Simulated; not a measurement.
## MoS2 (P6_3/mmc): the HSE06 gap against the k mesh of the hybrid

How far can the k mesh of the hybrid be lowered for the gap of MoS2 (P6_3/mmc)?

Calculated with the unnamed code; DFT, HSE06, plane waves, PAW.

The database entry behind the starting cell differs from later determinations by our own check (about 0.3 % long), so it need not match the best structure at ambient conditions.

## Step 1: The structure

Symmetry: P6_3/mmc, No. 194, hexagonal system. The conventional cell has a = 3.169 Å, b = 3.169 Å, c = 12.324 Å, α = 90.00°, β = 90.00°, γ = 120.00°. Nearest to Mo lie 6 S at 2.41 Å. Nearest to S lie 3 Mo at 2.41 Å. Farther neighbours and most contacts between anions are not listed.

The cell and positions come from the Crystallography Open Database and are kept as given unless a step says otherwise. The default PAW set here is soft_2. Its files were made with PBE.

## Step 2: k mesh of the hybrid: 6×6×1

input.yaml

```yaml
crystal:
  lattice:
    - [3.169, 0.0, 0.0]
    - [-1.5845, 2.7444345046, 0.0]
    - [0.0, 0.0, 12.324]
  atoms:
    - { symbol: Mo, position: [0.3333333333, 0.6666666667, 0.25] }
    - { symbol: Mo, position: [0.6666666667, 0.3333333333, 0.75] }
    - { symbol: S, position: [0.3333333333, 0.6666666667, 0.623] }
    - { symbol: S, position: [0.6666666667, 0.3333333333, 0.123] }
    - { symbol: S, position: [0.3333333333, 0.6666666667, 0.877] }
    - { symbol: S, position: [0.6666666667, 0.3333333333, 0.377] }
kpoints:
  mp_grid: { grid: [6, 6, 1] }
  band_path:
    path:
      - [0.0, 0.0, 0.0]
      - [0.5, 0.0, 0.0]
      - [0.33333333, 0.33333333, 0.0]
      - [0.0, 0.0, 0.5]
      - [0.5, 0.0, 0.5]
      - [0.33333333, 0.33333333, 0.5]
      - [0.1666666667, 0.1666666667, 0.0]
    npoints: 1
hamiltonian:
  xc: hse06
scf:
  occupations: { method: fixed }
  n_extra_bands: 6
output:
  eigenvalues: true
  write_density: true
  write_potential: true
  elf: true
  volumetric_format: npy
```

The run is started by

```sh
dft run input.yaml --threads 3 --pin off --max-ram 92160MiB --backend cuda --events-out ev --progress --plain --runs-dir out --devices 1 --max-vram 13GiB  # rebuilt from the run's record
```

Numbers of over 12 decimals in the logs are rounded to 6 here.

What it wrote:

```text
scf.n_extra_bands = 6 over 26 filled bands (N_el = 52.0): the run solves 32 bands
GPUs: using 1 of 1 available (devices: 1).
Engine: dft, x86_64-unknown-linux-gnu
Pseudopotentials: kind: paw
Pseudopotential: Mo, paw, valence charge 14, recommended cutoff 420 eV (normal), Mo.paw
Pseudopotential: S, paw, valence charge 6, recommended cutoff 420 eV (normal), S.paw
Functional definition: HSE06
  parameter a = 0.25
  parameter omega = 0.11/bohr
  exchange = pbe_x - a*pbe_x_sr(omega) + a*exact_x_sr(omega)
  correlation = pbe_c
davidson cushion auto → on  (no smearing: the cushion is to keep the highest requested band from converging to the state above it; pin scf.eigensolver.cushion to override)
device memory: the entry about to start is reckoned to put 1.6 GiB on a device that reports 43.9 GiB free (of which the cap on the GPU budget leaves the run 13.0 GiB)
GPU FFT provider: cuFFT
GPU libraries: cuBLAS 13.8.2, cuFFT 12.4.0, cuSOLVER 12.3.4
Crystal: 6 atoms, lattice volume = 107.183 Å³
Basis set: ecut = 420 eV, 2081 PW (Γ)
Bands: 32, of which v1, the nominal top of the filled ones, is band 26 counted from 1 (25 counted from 0)
Symmetry: 24 space group operations
Space group: P63/mmc (ITA 194), of the structure as read, at distance tolerance 4.8e-5 Å
k-points: 7 of 36
Non-local potential: Mo, projectors of the file, l = 0: 3, l = 1: 2, l = 2: 2, l = 3: 1
Non-local potential: S, projectors of the file, l = 0: 2, l = 1: 2, l = 2: 2
PAW form: soft (Blöchl's): semilocal exchange-correlation on the pseudo side does not see the compensation charge
PAW frozen core: Mo, regenerated for the run's functional, and the local potential with it (the file was generated under x = pbe(κ = 0.804, μ = 0.219515), c = pbe(β = 0.066725))
PAW frozen core: S, regenerated for the run's functional, and the local potential with it (the file was generated under x = pbe(κ = 0.804, μ = 0.219515), c = pbe(β = 0.066725))
PAW one-centre angular grid: Mo, 590 points (default); XC on 64 Gauss nodes
PAW one-centre angular grid: S, 110 points (default); XC on 64 Gauss nodes
Initial density: superposition of atomic densities (neutral atoms: chi_scale 0, normalization atom), corrected by the library's trained network
Initial wavefunctions: pseudopotential atomic-orbital guess
GPU buffer pool allocated for 51840 grid points (all kernels)
GPU transforms: local potential and band sums: pruned to the plane-wave sphere, on 24×24×81
Functional: x = pbe(κ = 0.804, μ = 0.219515), c = pbe(β = 0.066725), warm-up for x = pbe(κ = 0.804, μ = 0.219515) + 0.25 (exact − pbe) at short range (hse, ω = 0.207870 Å⁻¹), c = pbe(β = 0.066725); HSE06 as pw.x's `hse` composes it (authors' and Libxc's form: `xc: wpbeh`)
SCF iter   1: F=—  HF=-13525.494113 eV  |F-HF|=—  |Δ(HF+E_count)|=         —  Δρ=5.53e-3  dr2=8.22e-3  ethr=1.77e-3  ⟨swp⟩=5.3  Hψ=966  notcnv=0
preconditioner: auto → none  [insulator: Δε(μ)=0.885 eV  Ē_g=7.755 eV  n_scr=26 (ndim 8)  ℏωp=21.5 eV  f_vac=0.016]
SCF iter   2: F=—  HF=-13525.505171 eV  |F-HF|=—  |Δ(HF+E_count)|=   1.11e-2  Δρ=3.17e-3  dr2=9.17e-3  ethr=1.58e-5  ⟨swp⟩=4.3  Hψ=736  notcnv=0
SCF iter   3: F=—  HF=-13525.509396 eV  |F-HF|=—  |Δ(HF+E_count)|=   4.22e-3  Δρ=3.02e-3  dr2=2.13e-2  ethr=1.58e-5  ⟨swp⟩=4.0  Hψ=626  notcnv=0  recentre
SCF iter   4: F=—  HF=-13525.505682 eV  |F-HF|=—  |Δ(HF+E_count)|=   3.71e-3  Δρ=2.20e-3  dr2=1.11e-3  ethr=1.58e-5  ⟨swp⟩=3.0  Hψ=571  notcnv=0
iter 5 solved again at ethr=5.22e-8 eV; its pass at ethr=2.14e-6 eV (dr2=2.71e-5 eV) is discarded
SCF iter   5: F=-13525.508174 eV  HF=-13525.508134 eV  |F-HF|=3.93e-5  |Δ(HF+E_count)|=   2.45e-3  Δρ=2.95e-4  dr2=2.82e-5  ethr=5.22e-8  ⟨swp⟩=3.1  Hψ=1140  notcnv=0  defer=1
SCF 1 stopped early in 5 iterations: F = -13525.508174 eV  dr2 = 2.82e-5
  greatest PAW one-centre occupation: 0.998 electrons in one spin orbital (limit 2), on the Mo atom at site 1 (counted from 0), in its partial waves of l = 0
[...]
SCF iter   3: F=—  HF=-13531.527048 eV  |F-HF|=—  |Δ(HF+E_count)|=   1.07e-1  Δρ=3.61e-3  dr2=1.97e-2  ethr=5.42e-7  ⟨swp⟩=6.0  Hψ=1086  notcnv=0
SCF iter   4: F=—  HF=-13531.539453 eV  |F-HF|=—  |Δ(HF+E_count)|=   1.24e-2  Δρ=1.93e-3  dr2=5.58e-3  ethr=5.42e-7  ⟨swp⟩=4.0  Hψ=874  notcnv=0
SCF iter   5: F=—  HF=-13531.538276 eV  |F-HF|=—  |Δ(HF+E_count)|=   1.18e-3  Δρ=5.21e-4  dr2=2.23e-4  ethr=5.42e-7  ⟨swp⟩=4.0  Hψ=781  notcnv=0
SCF iter   6: F=—  HF=-13531.539043 eV  |F-HF|=—  |Δ(HF+E_count)|=   7.67e-4  Δρ=3.15e-4  dr2=2.67e-4  ethr=2.16e-7  ⟨swp⟩=3.7  Hψ=683  notcnv=0
SCF iter   7: F=-13531.538994 eV  HF=-13531.538994 eV  |F-HF|=1.05e-7  |Δ(HF+E_count)|=   4.86e-5  Δρ=2.61e-5  dr2=6.44e-6  ethr=2.16e-7  ⟨swp⟩=3.0  Hψ=581  notcnv=0
SCF 2 stopped early in 7 iterations: F = -13531.538994 eV  dr2 = 6.44e-6
hybrid outer 1: dexx = +2.102e-2 eV, tail = 2.77e-5 eV
GPU FFT provider: cuFFT
GPU libraries: cuBLAS 13.8.2, cuFFT 12.4.0, cuSOLVER 12.3.4
GPU buffer pool allocated for 51840 grid points (all kernels)
GPU transforms: local potential and band sums: pruned to the plane-wave sphere, on 24×24×81
Exchange kernel: α = 0.2500, screened, ω = 0.2079 Å⁻¹, Wigner–Seitz truncation, v(0) = 1023.7619 eV·Å³, q-mesh 6×6×1, nearest image of the exchange supercell L = 12.32 Å, pair-density grid 15×15×54, without the augmentation charges, whose exchange is taken in its separable form by FFT convolution over the k-point mesh (sized by the pseudopotential files, 20×20×90 at the most), smooth part of the exact exchange by density-matrix convolution in up to 1.69 GiB of GPU memory as planned if the GPU has room (build and FFT work areas not counted)
Frozen-core exchange: fock
SCF iter   1: F=—  HF=-13531.538985 eV  |F-HF|=—  |Δ(HF+E_count)|=         —  Δρ=5.75e-5  dr2=1.40e-6  ethr=2.66e-7  ⟨swp⟩=3.0  Hψ=556  notcnv=0
preconditioner: auto → none  [insulator: Δε(μ)=1.446 eV  Ē_g=9.103 eV  n_scr=26 (ndim 8)  ℏωp=21.5 eV  f_vac=0.015]
iter 2 solved again at ethr=1.32e-10 eV; its pass at ethr=2.31e-9 eV (dr2=6.87e-8 eV) is discarded
SCF iter   2: F=—  HF=-13531.538985 eV  |F-HF|=—  |Δ(HF+E_count)|=   2.68e-7  Δρ=1.84e-5  dr2=2.78e-7  ethr=1.32e-10  ⟨swp⟩=2.4  Hψ=1127  notcnv=0
SCF iter   3: F=—  HF=-13531.538987 eV  |F-HF|=—  |Δ(HF+E_count)|=   2.21e-6  Δρ=1.16e-5  dr2=1.21e-7  ethr=1.30e-10  ⟨swp⟩=4.1  Hψ=763  notcnv=0
SCF iter   4: F=-13531.538987 eV  HF=-13531.538987 eV  |F-HF|=2.36e-10  |Δ(HF+E_count)|=   2.91e-8  Δρ=1.25e-6  dr2=3.93e-8  ethr=1.30e-10  ⟨swp⟩=3.0  Hψ=570  notcnv=0
SCF 3 converged in 4 iterations: F = -13531.538987 eV  dr2 = 3.93e-8
hybrid outer 2: dexx = +3.136e-6 eV, tail = 9.47e-8 eV, Δε = 1.76e-3 eV (about 9.33e-5 eV left of the loop's levels)
device memory: the entry about to start is reckoned to put 0.7 GiB on a device that reports 39.1 GiB free (of which the cap on the GPU budget leaves the run 13.0 GiB)
NSCF: frozen V_eff on 7 k-points
hybrid SCF converged: 2 outer / 11 inner (+5 warm-up), last move |dexx| = 3.14e-6 eV, tail = 9.47e-8 eV
Stability not checked: this state was not tested for a lower state beside it, because the functional holds exact exchange (a hybrid, or Hartree-Fock), whose exchange loop this test does not read (fock_operator; see scf.lower_state_search)
Free energy (F): -13531.538987 eV
Frozen-core exchange: fock
Harris-Foulkes:  -13531.538987 eV  (|F-HF|=2.36e-10)
Internal energy: -13531.538987 eV  (E = F + TS)
E sigma→0 (E₀):  -13531.538987 eV
Fermi energy:    10.525182 eV
--- Per-component energies (eV) ---
  E_band       = -402.998434
  E_kinetic    = 1307.534522
  E_local      = -3905.612832  (includes V_loc(G=0)·N_el)
  E_nonlocal   = 393.981693
  E_hartree    = 1498.590332
  E_xc         = -607.062659
  E_vxc        = -646.428077  (∫ρ·V_xc dr)
  E_exx        = -128.781123  (= α·E_x^exact, valence–valence)
  E_paw        = -8827.720675  (= ΣΔE_a)
  E_vpaw       = -292.093648  (= ΣTr[D̂ρ^β])
  E_aug_tail   = 0.000084  (compensation charges beyond the density's cutoff)
  E_ewald      = -3261.216446
  E_core_change = -1.251883  (= ΣΔE_core)
  E_smearing   = -0.000000  (= −TS)
  E_closure    = -0.000000  (closes the sum)
  Σ components = -13531.538987   (vs F -13531.538987, Δ=-1.82e-12)
--- Band table (eV; the first three rows and the last of 7) ---
  k-point 0: bands = [... 22 lower, 8.1954, 9.1019, 9.2764, 10.5252, 13.3458, 13.3458, 13.3774, 13.3774, ... 2 higher]
  k-point 1: bands = [... 22 lower, 8.2037, 9.1355, 9.2106, 9.6819, 12.6493, 13.0285, 13.1098, 13.2446, ... 2 higher]
  k-point 2: bands = [... 22 lower, 8.1743, 8.3030, 8.5411, 8.8030, 12.5249, 12.6316, 12.8032, 13.2887, ... 2 higher]
  k-point 6: bands = [... 22 lower, 7.4384, 7.4384, 9.7507, 9.9218, 12.0410, 12.0410, 13.0894, 14.1408, ... 2 higher]
```

It took 11 s on 1 × NVIDIA H100 80GB HBM3 (shared by 6 runs) with 3 threads of AMD EPYC 7R13 (Zen 3), shared host; peak memory 1.2 GiB.

Numbers from this step:

* gap: 1.447 eV
* valence top at: Γ
* conduction bottom at: k = (0.167, 0.167, 0.000)
* least direct gap: 2.119 eV
* exact-exchange fraction: 0.25

The gap is indirect, with the least direct gap 0.67 eV higher.

## Step 3: k mesh of the hybrid: 6×6×2

input.yaml: that of step 2 with these lines changed.

```diff
@@ -13,3 +13,3 @@
 kpoints:
-  mp_grid: { grid: [6, 6, 1] }
+  mp_grid: { grid: [6, 6, 2] }
   band_path:
@@ -31,5 +31 @@
   eigenvalues: true
-  write_density: true
-  write_potential: true
-  elf: true
-  volumetric_format: npy
```

What it wrote:

```text
[...]
GPUs: using 1 of 1 available (devices: 1).
[...]
GPU FFT provider: cuFFT
GPU libraries: cuBLAS 13.8.2, cuFFT 12.4.0, cuSOLVER 12.3.4
Crystal: 6 atoms, lattice volume = 107.183 Å³
Basis set: ecut = 420 eV, 2081 PW (Γ)
Bands: 32, of which v1, the nominal top of the filled ones, is band 26 counted from 1 (25 counted from 0)
Symmetry: 24 space group operations
[...]
k-points: 14 of 72
[...]
Fermi energy:    10.522562 eV
[...]
--- Band table (eV; the first three rows and the last of 14) ---
  k-point 0: bands = [... 22 lower, 8.1940, 9.1050, 9.2723, 10.5226, 13.3442, 13.3442, 13.3757, 13.3757, ... 2 higher]
  k-point 1: bands = [... 22 lower, 8.1667, 8.1667, 10.2136, 10.2136, 13.3482, 13.3482, 13.3482, 13.3482, ... 2 higher]
  k-point 2: bands = [... 22 lower, 8.2016, 9.1362, 9.2062, 9.6785, 12.6441, 13.0246, 13.1090, 13.2419, ... 2 higher]
  k-point 13: bands = [... 22 lower, 7.2389, 7.2389, 9.8266, 9.8266, 12.0384, 12.0384, 13.5906, 13.5906, ... 2 higher]
[key lines of the parts left out:]
Free energy (F): -13531.565462 eV
```

The job ended after 20 s (1 × NVIDIA H100 80GB HBM3 (shared by 6 runs) with 3 threads; peak memory 1.3 GiB; 27 s of CPU time).

This step gave:

| Item | Value |
| --- | --- |
| gap | 1.444 eV |
| valence top at | Γ |
| conduction bottom at | k = (0.167, 0.167, 0.000) |
| least direct gap | 2.116 eV |

The gap is 1.444 eV, −0.002 eV from the run before at this level.

## Step 4: The series

Differences are against the last row; a negative gap means that bands overlap, and a run with a band path holds that path's time. Times are wall times on 1 × NVIDIA H100 80GB HBM3 (shared by 6 runs) with 3 threads of AMD EPYC 7R13 (Zen 3), shared host, good to a factor of about two.

| k mesh of the hybrid | gap (eV) | direct gap (eV) | gap error (eV) | energy error (meV/atom) | irreducible k | time |
| --- | --- | --- | --- | --- | --- | --- |
| 6×6×1 | 1.447 | 2.119 | +0.002 | +4.4 | 7 | 11 s |
| 6×6×2 | 1.444 | 2.116 | +0.000 | +0.0 | 14 | 20 s |

## Step 5: Outcome

| Item | Value |
| --- | --- |
| 6×6×1 | 1.447 eV |
| 6×6×2 | 1.444 eV |

**Reading.** The gap holds to 0.02 eV from 6×6×1 on, the cheapest setting tried. At 6×6×1 the gap is off by +0.002 eV and the energy by +4 meV/atom. The gap is read over the mesh and added points near the edges, so meshes differ mainly through the density and, for a hybrid, the exchange operator.

[Paths, hosts, dates, memory and timing lines, banners, echoed tables and standing remarks are left out of the program output.]

[Logs are printed without paths, hosts, clocks, repeated set-up lines and the standing remarks that a program may print on its own settings, such as how far it seeks lower states.]

[Runs of the session that timed out or met a known fault of the program may be left out.]

[Cells called generated may have been cut or substituted from an entry of the Crystallography Open Database or the Materials Project.]

[Hosts, paths, dates, database ids (printed as entryN), source tags and the programs' standing remarks are cut or masked in the printed files.]
